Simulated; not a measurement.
Records of electronic-structure calculations.

## TePb (Fm-3m) at temperature and pressure

It takes space group Fm-3m (No. 225, cubic). Conventional cell: a = 6.408 Å, b = 6.408 Å, c = 6.408 Å, α = 90.00°, β = 90.00°, γ = 90.00°. Nearest to Te lie 6 Pb at 3.20 Å. Pb has 6 Te at 3.20 Å nearest. Farther neighbours and most contacts between anions are not listed.

```xyz
2
Lattice="0.0000 3.2042 3.2042 3.2042 0.0000 3.2042 3.2042 3.2042 0.0000" Properties=species:S:1:pos:R:3 pbc="T T T"
Te    3.2042    3.2042    3.2042
Pb    0.0000    0.0000    0.0000
```

* method: DFT RPBE, scalar-relativistic, plane waves, PAW
* program: unnamed code
* settings of one run: cutoff 487.2 eV, 8×8×8 k-mesh, fixed occupations, highest temperature 800 K, 4×4×4 q-mesh
* cost: 9 runs, 25 min in all on 4 threads of Arm Neoverse V2, shared host (the runs of this entry)
* notes: The program’s warnings: thermal expansion settings. The study on the 4×4×4 q-mesh at 20 GPa stopped because modes went imaginary in one of its cells, a sign that the phase is near an instability or that the meshes are too coarse for it.
* settings of these figures: RPBE, 487.2 eV, k 8×8×8, q 4×4×4, 5 GPa
* volume expansion coefficient at 298 K: 41.27 1e-6/K
* C_P at 298 K: 25.16 J/mol-atom/K
* entropy at 298 K: 53.29 J/mol-atom/K
* isothermal bulk modulus at 298 K: 50.76 GPa
* Grüneisen parameter at 298 K: 1.703
* volume at 298 K: 33.27 Å³/atom
* principal linear expansion coefficients at 298 K: 13.76, 13.76, 13.76 1e-6/K

Near room temperature and at 5 GPa TePb expands by 41.3 × 10⁻⁶/K in volume by RPBE, with C_P = 25.2 J/(mol K) per mole of atoms and B_T = 50.8 GPa. C_P at room temperature is 101 % of the classical 3R an atom; C_V is 99 %, and the rest is expansion work.

[Logs are printed without paths, hosts, clocks, repeated set-up lines and the standing remarks that a program may print on its own settings, such as how far it seeks lower states.]

[Hosts, paths, dates, database ids (printed as entryN), source tags and the programs' standing remarks are cut or masked in the printed files.]

[A step with changed settings may run another functional than the one named; its input shows which.]
